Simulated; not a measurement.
## Sensitivity of the G0W0 gap of AlN (P6_3mc)

Aim: change settings of a G0W0 run on AlN (P6_3mc) and see what moves.

Main program and level: unnamed code; G0W0 on PBE, plane waves, PAW; PAW set soft_1.

The database entry behind the starting cell differs from later determinations by our own check (inner coordinate u about 0.002 short), so it need not match the best structure at ambient conditions.

## 1. Starting point

It takes space group P6_3mc (No. 186, hexagonal). Conventional cell: a = 3.113 Å, b = 3.113 Å, c = 4.981 Å, α = 90.00°, β = 90.00°, γ = 120.00°. Nearest to Al lie 4 N at 1.89 Å. Nearest to N lie 4 Al at 1.89 Å. Farther neighbours and most contacts between anions are not listed.

As a file:

```cif
data_structure
_symmetry_space_group_name_H-M 'P 1'
_symmetry_Int_Tables_number 1
_cell_length_a 3.1130
_cell_length_b 3.1130
_cell_length_c 4.9810
_cell_angle_alpha 90.000
_cell_angle_beta 90.000
_cell_angle_gamma 120.000
_cell_volume 41.80
loop_
_atom_site_label
_atom_site_type_symbol
_atom_site_fract_x
_atom_site_fract_y
_atom_site_fract_z
_atom_site_occupancy
Al1 Al 0.33333 0.66667 0.00000 1
Al2 Al 0.66667 0.33333 0.50000 1
N3 N 0.33333 0.66667 0.38000 1
N4 N 0.66667 0.33333 0.88000 1
```

The cell and positions come from the Crystallography Open Database and are kept as given unless a step says otherwise.

## 2. The base run: 6×6×4 mesh, 94 empty bands, screening to 100 eV, PAW set soft_1 files

Now the one-shot GW correction: screening in the RPA, then the self-energy of the levels asked for. This step takes PAW set soft_1 files.

input.yaml

```yaml
crystal:
  lattice:
    - [3.113, 0.0, 0.0]
    - [-1.5565, 2.695937082, 0.0]
    - [0.0, 0.0, 4.981]
  atoms:
    - { symbol: Al, position: [0.3333333333, 0.6666666667, 0.0] }
    - { symbol: Al, position: [0.6666666667, 0.3333333333, 0.5] }
    - { symbol: "N", position: [0.3333333333, 0.6666666667, 0.38] }
    - { symbol: "N", position: [0.6666666667, 0.3333333333, 0.88] }
kpoints:
  mp_grid: { grid: [6, 6, 4] }
hamiltonian:
  xc: pbe
  pseudopotentials: { kind: paw, paw: { folder: soft_1 } }
scf:
  occupations: { method: fixed }
gw:
  n_empty_bands: 94
  ecut_chi: 100
  qp_bands: [v2, c2]
  qp_kpoints: band_edges
  screening: { model: contour_deformation }
```

Command:

```bash
$ dft run input.yaml --threads 3 --pin off --max-ram 92160MiB --backend cuda --events-out ev --progress --plain --runs-dir out --devices 1 --max-vram 13GiB
```

Numbers of over 12 decimals in the logs are rounded to 6 here.

The program printed:

```text
GPUs: using 1 of 1 available (devices: 1).
Engine: dft, x86_64-unknown-linux-gnu
Pseudopotentials: kind: paw
Pseudopotential: Al, paw, valence charge 3, recommended cutoff 420 eV (normal), soft_1/Al.paw
Pseudopotential: N, paw, valence charge 5, recommended cutoff 420 eV (normal), soft_1/N.paw
Functional definition: PBE
  parameter kappa = 0.804
  parameter beta = 0.066725
  exchange = pbe_x(kappa = kappa, mu = beta*pi^2/3)
  correlation = pbe_c(beta = beta)
device memory: the entry about to start is reckoned to put 0.5 GiB on a device that reports 37.4 GiB free (of which the cap on the GPU budget leaves the run 13.0 GiB)
GPU FFT provider: cuFFT
GPU libraries: cuBLAS 13.8.2, cuFFT 12.4.0, cuSOLVER 12.3.4
Crystal: 4 atoms, lattice volume = 41.803 Å³
Basis set: ecut = 420 eV, 809 PW (Γ)
Bands: 12, of which v1, the nominal top of the filled ones, is band 8 counted from 1 (7 counted from 0)
Symmetry: 12 space group operations
Space group: P63mc (ITA 186), of the structure as read, at distance tolerance 3.5e-5 Å
k-points: 21 of 144 (time reversal used)
Non-local potential: Al, projectors of the file, l = 0: 2, l = 1: 2, l = 2: 1
Non-local potential: N, projectors of the file, l = 0: 2, l = 1: 2, l = 2: 1
PAW form: soft (Blöchl's): semilocal exchange-correlation on the pseudo side does not see the compensation charge
PAW one-centre angular grid: Al, 110 points (default); XC on 64 Gauss nodes
PAW one-centre angular grid: N, 110 points (default); XC on 64 Gauss nodes
Initial density: superposition of atomic densities (chi_scale 0.1, normalization cell, long waves kept (reshape's long-wave potential 0.00 eV rms))
Initial wavefunctions: pseudopotential atomic-orbital guess
GPU buffer pool allocated for 20736 grid points (all kernels)
GPU transforms: local potential and band sums: pruned to the plane-wave sphere, on 24×24×36
Functional: x = pbe(κ = 0.804, μ = 0.219515), c = pbe(β = 0.066725)
SCF iter   1: F=—  HF=-1851.407366 eV  |F-HF|=—  |Δ(HF+E_count)|=         —  Δρ=1.39e-1  dr2=9.84e0  ethr=3.10e-3  ⟨swp⟩=4.8  Hψ=1366  notcnv=0  defer=10
preconditioner: auto → none  [insulator: Δε(μ)=5.473 eV  Ē_g=14.253 eV  n_scr=2 (ndim 8)  ℏωp=23.0 eV  f_vac=0.000  ε∞_Penn≈3.6]
SCF iter   2: F=—  HF=-1848.928367 eV  |F-HF|=—  |Δ(HF+E_count)|=    2.48e0  Δρ=7.66e-2  dr2=1.45e0  ethr=3.10e-3  ⟨swp⟩=3.0  Hψ=755  notcnv=0  defer=37
SCF iter   3: F=—  HF=-1848.520590 eV  |F-HF|=—  |Δ(HF+E_count)|=   4.08e-1  Δρ=2.33e-2  dr2=1.15e-1  ethr=3.10e-3  ⟨swp⟩=2.3  Hψ=614  notcnv=0  defer=38
SCF iter   4: F=—  HF=-1848.508347 eV  |F-HF|=—  |Δ(HF+E_count)|=   1.22e-2  Δρ=1.38e-3  dr2=3.99e-4  ethr=7.19e-4  ⟨swp⟩=2.0  Hψ=294  notcnv=0  defer=42
[...]
E_nonlocal   = 89.108486
  E_hartree    = 155.484674
  E_xc         = -198.151116
  E_vxc        = -214.040176  (∫ρ·V_xc dr)
  E_paw        = -1195.749342  (= ΣΔE_a)
  E_vpaw       = -48.209650  (= ΣTr[D̂ρ^β])
  E_aug_tail   = 0.001782  (compensation charges beyond the density's cutoff)
  E_ewald      = -591.663270
  E_smearing   = -0.000000  (= −TS)
  E_closure    = 0.000000  (closes the sum)
  Σ components = -1848.508205   (vs F -1848.508205, Δ=0.00e0)
--- Band table (eV; the first three rows and the last of 21) ---
  k-point 0: bands = [... 4 lower, 6.2847, 6.9331, 6.9331, 7.1126, 11.3260, 13.7812, 17.7273, 18.2821]
  k-point 1: bands = [... 4 lower, 6.3749, 6.3749, 6.8333, 6.8333, 12.2816, 13.8987, 17.3977, 18.2493]
  k-point 2: bands = [... 4 lower, 6.5992, 6.5992, 6.5992, 6.5992, 13.5800, 13.5800, 17.4644, 17.4644]
  k-point 20: bands = [... 4 lower, 3.2960, 3.2960, 6.3358, 6.3358, 14.5445, 14.5445, 14.9799, 14.9799]
--- G₀W₀: contour deformation, 6 samples at zero and on the imaginary axis and 2 off it, 144 q-points, 94 empty bands' worth ---
  eigenvalues of the whole cell's RPA ε∞ on this k-mesh (on a slab, of 1 + 4πα/V) = 4.2302, 4.2302, 4.3820; static W/v taken at q = 0 is 0.233998
  bands read: the sum over 102 bands ends inside a degenerate multiplet in 2 slots, whose members it reads at an even weight; the widest, k=0: bands 102 to 103 (counted from 1) at 1/2 each
  gw.qp_kpoints: band_edges: 15 of 21 stored k-points solved, in 1 pass; an edge of the gap read off the rows below is read off those points alone
    valence top: of the k-points left out ik 13 came nearest to being solved in a further pass, in band 8 (counted from 1, as in the quasiparticle table): it holds the edge there only if its correction is more favourable than any solved in that band by at least 0.533 eV; those differ by 0.310 eV
    conduction bottom: of the k-points left out ik 16 came nearest to being solved in a further pass, in band 9 (counted from 1, as in the quasiparticle table): it holds the edge there only if its correction is more favourable than any solved in that band by at least 1.281 eV; those differ by 0.500 eV
    ik  band        ε_KS         Σx   Σc(E_QP)       V_xc       Z   E_QP_lin       E_QP  E_QP is
     0     7      6.9331   -21.7172     3.3367   -17.6723  0.7845     6.2204     6.2249  root
     0     8      7.1126   -21.7778     3.2893   -17.8132  0.7846     6.4332     6.4373  root
     0     9     11.3260    -9.8000    -3.8038   -14.4586  0.8187    12.1856    12.1808  root
     0    10     13.7812    -7.9362    -4.3423   -13.2051  0.8241    14.7145    14.7078  root
     1     7      6.8333   -21.7205     3.3677   -17.6285  0.7840     6.1042     6.1090  root
     1     8      6.8333   -21.7205     3.3677   -17.6285  0.7840     6.1042     6.1090  root
     1     9     12.2816   -10.1396    -3.8648   -14.9413  0.8124    13.2248    13.2185  root
     1    10     13.8987    -8.2310    -4.3634   -13.5497  0.8200    14.8613    14.8540  root
[...]
20     7      6.3358   -21.7364     3.4741   -17.4712  0.7813     5.5385     5.5447  root
    20     8      6.3358   -21.7364     3.4741   -17.4712  0.7813     5.5385     5.5447  root
    20     9     14.5445    -6.8458    -4.4833   -12.2056  0.8062    15.4287    15.4211  root
    20    10     14.5445    -6.8458    -4.4833   -12.2056  0.8062    15.4287    15.4211  root
[key lines of the parts left out:]
SCF converged after 7 iterations
Free energy (F): -1848.508205 eV
Fermi energy:    7.112566 eV
```

The job ended after 14 s (1 × NVIDIA H100 80GB HBM3 (shared by 6 runs) with 3 threads of AMD EPYC 7R13 (Zen 3), shared host; peak memory 1 GiB).

Reading the cycles: dr2 is the Hartree energy of the density residual (eV), the measure of convergence; HF is the Harris–Foulkes estimate of the energy, which meets the free energy F at convergence.

Numbers from this step:

| Property | Result |
| --- | --- |
| bands summed | 102 |
| RPA ε∞ on this mesh (eigenvalues) | 4.230, 4.230, 4.382 |
| plane waves in the screening matrix | 99 |
| q-points in the mesh | 144 |
| G0W0 gap on the mesh | 5.744 eV |
| k of the valence top | 0, 0, 0 |
| k of the conduction bottom | 0, 0, 0 |
| starting gap on the mesh | 4.213 eV |
| Z at the valence top | 0.7846 |
| Z at the conduction bottom | 0.8187 |
| least direct G0W0 gap on the computed points | 5.744 eV |

The gap on the mesh goes from 4.21 eV to 5.74 eV, a correction of +1.53 eV. Between the two edge states, bare exchange in place of the xc potential would open the gap by 8.62 eV, and correlation takes back 7.09 eV.

## 3. Variant: accuracy level

input.yaml, as its differences from that of step 2:

```diff
@@ -23 +23,2 @@
   screening: { model: contour_deformation }
+accuracy: low
```

The program printed:

```text
settings of this run that can trade accuracy for cost: accuracy: low. Do not mix this run's numbers with those of runs without the same settings; the input reference describes each key
GPUs: using 1 of 1 available (devices: 1).
[...]
GPU FFT provider: cuFFT
GPU libraries: cuBLAS 13.8.2, cuFFT 12.4.0, cuSOLVER 12.3.4
Crystal: 4 atoms, lattice volume = 41.803 Å³
Basis set: ecut = 420 eV, 809 PW (Γ)
Bands: 12, of which v1, the nominal top of the filled ones, is band 8 counted from 1 (7 counted from 0)
[... 1 set-up line as in the run before ...]
[...]
k-points: 21 of 144 (time reversal used)
[...]
GPU buffer pool allocated for 20736 grid points (all kernels)
[...]
SCF iter   1: F=—  HF=-1851.407366 eV  |F-HF|=—  |Δ(HF+E_count)|=         —  Δρ=1.39e-1  dr2=9.84e0  ethr=3.10e-3  ⟨swp⟩=4.8  Hψ=1366  notcnv=0  defer=10
[...]
0     7      6.9331   -21.7172     3.3372   -17.6723  0.7845     6.2208     6.2254  root
     0     8      7.1126   -21.7778     3.2898   -17.8132  0.7847     6.4337     6.4377  root
     0     9     11.3260    -9.8000    -3.8035   -14.4586  0.8187    12.1859    12.1810  root
     0    10     13.7812    -7.9362    -4.3421   -13.2051  0.8241    14.7147    14.7081  root
     1     7      6.8333   -21.7205     3.3681   -17.6285  0.7840     6.1046     6.1094  root
     1     8      6.8333   -21.7205     3.3681   -17.6285  0.7840     6.1046     6.1094  root
     1     9     12.2816   -10.1396    -3.8645   -14.9413  0.8124    13.2250    13.2187  root
     1    10     13.8987    -8.2310    -4.3632   -13.5497  0.8200    14.8616    14.8542  root
[...]
20     7      6.3358   -21.7364     3.4745   -17.4712  0.7814     5.5390     5.5451  root
    20     8      6.3358   -21.7364     3.4745   -17.4712  0.7814     5.5390     5.5451  root
    20     9     14.5445    -6.8458    -4.4830   -12.2056  0.8062    15.4290    15.4213  root
    20    10     14.5445    -6.8458    -4.4830   -12.2056  0.8062    15.4290    15.4213  root
[key lines of the parts left out:]
SCF converged after 7 iterations
Free energy (F): -1848.508205 eV
Fermi energy:    7.112566 eV
```

The job ended after 19 s (1 × NVIDIA H100 80GB HBM3 (shared by 6 runs) with 3 threads; peak memory 1 GiB).

The G0W0 gap on the mesh is 5.743 eV.

Against the base:

```
 setting  base  variant
accuracy     -      low
```

```
                                    quantity  variant   base
                    starting gap on the mesh    4.213  4.213
                        G0W0 gap on the mesh    5.743  5.744
least direct G0W0 gap on the computed points    5.743  5.744
                        Z at the valence top    0.785  0.785
                  Z at the conduction bottom    0.819  0.819
```

## 4. Variant: wider window of levels

input.yaml, as its differences from that of step 3:

```diff
@@ -20,5 +20,4 @@
   ecut_chi: 100
-  qp_bands: [v2, c2]
-  qp_kpoints: band_edges
+  qp_bands: [v6, c6]
+  qp_kpoints: [[0, 0, 0]]
   screening: { model: contour_deformation }
-accuracy: low
```

The program printed:

```text
GPUs: using 1 of 1 available (devices: 1).
[...]
GPU FFT provider: cuFFT
GPU libraries: cuBLAS 13.8.2, cuFFT 12.4.0, cuSOLVER 12.3.4
Crystal: 4 atoms, lattice volume = 41.803 Å³
Basis set: ecut = 420 eV, 809 PW (Γ)
Bands: 12, of which v1, the nominal top of the filled ones, is band 8 counted from 1 (7 counted from 0)
[... 1 set-up line as in the run before ...]
[...]
k-points: 21 of 144 (time reversal used)
[...]
GPU buffer pool allocated for 20736 grid points (all kernels)
[...]
SCF iter   1: F=—  HF=-1851.407366 eV  |F-HF|=—  |Δ(HF+E_count)|=         —  Δρ=1.39e-1  dr2=9.84e0  ethr=3.10e-3  ⟨swp⟩=4.8  Hψ=1366  notcnv=0  defer=10
[...]
SCF iter   7: F=-1848.508205 eV  HF=-1848.508205 eV  |F-HF|=1.96e-9  |Δ(HF+E_count)|=   7.05e-8  Δρ=2.65e-6  dr2=1.58e-9  ethr=6.25e-10  ⟨swp⟩=4.1  Hψ=1133  notcnv=0
SCF 1 converged in 7 iterations: F = -1848.508205 eV  dr2 = 1.58e-9
[...]
0     3      1.1519   -19.7543     4.7489   -13.8577  0.7204    -0.0438     0.0042  root
     0     4      6.2847   -21.7044     3.5101   -17.3902  0.7814     5.4742     5.4806  root
     0     5      6.2847   -21.7044     3.5101   -17.3902  0.7814     5.4742     5.4806  root
     0     6      6.9331   -21.7172     3.3367   -17.6723  0.7845     6.2204     6.2249  root
     0     7      6.9331   -21.7172     3.3367   -17.6723  0.7845     6.2204     6.2249  root
     0     8      7.1126   -21.7778     3.2893   -17.8132  0.7846     6.4332     6.4373  root
     0     9     11.3260    -9.8000    -3.8038   -14.4586  0.8187    12.1856    12.1808  root
     0    10     13.7812    -7.9362    -4.3423   -13.2051  0.8241    14.7145    14.7078  root
     0    11     17.7273    -8.1959    -5.6064   -15.0204  0.7582    18.9759    18.9454  root
     0    12     18.2821    -5.8012    -5.0006   -11.7341  0.8048    19.2278    19.2145  root
     0    13     18.2821    -5.8012    -5.0006   -11.7341  0.8048    19.2278    19.2145  root
     0    14     20.2781    -6.4517    -5.2445   -12.7976  0.8024    21.3931    21.3795  root
[key lines of the parts left out:]
SCF converged after 7 iterations
Free energy (F): -1848.508205 eV
Fermi energy:    7.112566 eV
```

Elapsed: 22 s, on 1 × NVIDIA H100 80GB HBM3 (shared by 6 runs) with 3 threads; peak memory 1 GiB.

Absolute levels on the run's own zero. QP, by row:

```
k index  band  KS (eV)  Sigma_x (eV)  Sigma_c (eV)  Vxc (eV)       Z  QP linearised (eV)  QP (eV)  source  doubts
      0     3    1.152        -19.75         4.749    -13.86  0.7204             -0.0438   0.0042    root        
      0     4    6.285         -21.7          3.51    -17.39  0.7814               5.474    5.481    root        
      0     5    6.285         -21.7          3.51    -17.39  0.7814               5.474    5.481    root        
      0     6    6.933        -21.72         3.337    -17.67  0.7845                6.22    6.225    root        
      0     7    6.933        -21.72         3.337    -17.67  0.7845                6.22    6.225    root        
      0     8    7.113        -21.78         3.289    -17.81  0.7846               6.433    6.437    root        
      0     9    11.33          -9.8        -3.804    -14.46  0.8187               12.19    12.18    root        
      0    10    13.78        -7.936        -4.342    -13.21  0.8241               14.71    14.71    root        
      0    11    17.73        -8.196        -5.606    -15.02  0.7582               18.98    18.95    root        
      0    12    18.28        -5.801        -5.001    -11.73  0.8048               19.23    19.21    root        
      0    13    18.28        -5.801        -5.001    -11.73  0.8048               19.23    19.21    root        
      0    14    20.28        -6.452        -5.245     -12.8  0.8024               21.39    21.38    root
```

Against the base:

```
     setting        base      variant
levels asked    v2 to c2     v6 to c6
points asked  band edges  [[0, 0, 0]]
```

## 5. Variant: larger pair-density box

input.yaml, as its differences from that of step 4:

```diff
@@ -20,4 +20,5 @@
   ecut_chi: 100
-  qp_bands: [v6, c6]
-  qp_kpoints: [[0, 0, 0]]
+  qp_bands: [v2, c2]
+  qp_kpoints: band_edges
   screening: { model: contour_deformation }
+  ecutfock_ratio: 2
```

The program printed:

```text
GPUs: using 1 of 1 available (devices: 1).
[...]
GPU FFT provider: cuFFT
GPU libraries: cuBLAS 13.8.2, cuFFT 12.4.0, cuSOLVER 12.3.4
Crystal: 4 atoms, lattice volume = 41.803 Å³
Basis set: ecut = 420 eV, 809 PW (Γ)
Bands: 12, of which v1, the nominal top of the filled ones, is band 8 counted from 1 (7 counted from 0)
[... 1 set-up line as in the run before ...]
[...]
k-points: 21 of 144 (time reversal used)
[...]
GPU buffer pool allocated for 20736 grid points (all kernels)
[...]
SCF iter   1: F=—  HF=-1851.407366 eV  |F-HF|=—  |Δ(HF+E_count)|=         —  Δρ=1.39e-1  dr2=9.84e0  ethr=3.10e-3  ⟨swp⟩=4.8  Hψ=1366  notcnv=0  defer=10
[...]
SCF iter   7: F=-1848.508205 eV  HF=-1848.508205 eV  |F-HF|=1.96e-9  |Δ(HF+E_count)|=   7.05e-8  Δρ=2.65e-6  dr2=1.58e-9  ethr=6.25e-10  ⟨swp⟩=4.1  Hψ=1133  notcnv=0
SCF 1 converged in 7 iterations: F = -1848.508205 eV  dr2 = 1.58e-9
[...]
0     7      6.9331   -21.7172     3.3367   -17.6723  0.7845     6.2204     6.2249  root
     0     8      7.1126   -21.7778     3.2893   -17.8132  0.7846     6.4332     6.4373  root
     0     9     11.3260    -9.8000    -3.8038   -14.4586  0.8187    12.1856    12.1808  root
     0    10     13.7812    -7.9362    -4.3423   -13.2051  0.8241    14.7145    14.7078  root
     1     7      6.8333   -21.7205     3.3677   -17.6285  0.7840     6.1042     6.1090  root
     1     8      6.8333   -21.7205     3.3677   -17.6285  0.7840     6.1042     6.1090  root
     1     9     12.2816   -10.1396    -3.8648   -14.9413  0.8124    13.2248    13.2185  root
     1    10     13.8987    -8.2310    -4.3634   -13.5497  0.8200    14.8613    14.8540  root
[...]
20     7      6.3358   -21.7364     3.4741   -17.4712  0.7813     5.5385     5.5447  root
    20     8      6.3358   -21.7364     3.4741   -17.4712  0.7813     5.5385     5.5447  root
    20     9     14.5445    -6.8458    -4.4833   -12.2056  0.8062    15.4287    15.4211  root
    20    10     14.5445    -6.8458    -4.4833   -12.2056  0.8062    15.4287    15.4211  root
[key lines of the parts left out:]
SCF converged after 7 iterations
Free energy (F): -1848.508205 eV
Fermi energy:    7.112566 eV
```

Run time: 19 s. Hardware: 1 × NVIDIA H100 80GB HBM3 (shared by 6 runs) with 3 threads; peak memory 1 GiB.

The G0W0 gap on the mesh is 5.744 eV.

Against the base:

```
       setting  base  variant
ecutfock ratio     -        2
```

```
                                    quantity  variant   base
                    starting gap on the mesh    4.213  4.213
                        G0W0 gap on the mesh    5.744  5.744
least direct G0W0 gap on the computed points    5.744  5.744
                        Z at the valence top    0.785  0.785
                  Z at the conduction bottom    0.819  0.819
```

## 6. Summary of results

```
base                    : 5.74 eV, 14 s
accuracy level          : 5.74 eV, 19 s
wider window of levels  : direct gap at the listed points 5.74 eV, 22 s
larger pair-density box : 5.74 eV, 19 s
```

In words: Accuracy level: the gap moves by −0.0002 eV. Wider window of levels: only the listed points were computed; the least direct gap there is 5.74 eV, with levels asked and points asked changed against the base. Larger pair-density box: the gap moves by +0.00 eV. All runs here use a coarse mesh and modest cutoffs; they test settings and are not final values.

[Paths, hosts, dates, memory and timing lines, banners, echoed tables and standing remarks are left out of the program output.]

[Logs are printed without paths, hosts, clocks, repeated set-up lines and the standing remarks that a program may print on its own settings, such as how far it seeks lower states.]

[Runs of the session that timed out or met a known fault of the program may be left out.]

[Cells called generated may have been cut or substituted from an entry of the Crystallography Open Database or the Materials Project.]

[Hosts, paths, dates, database ids (printed as entryN), source tags and the programs' standing remarks are cut or masked in the printed files.]
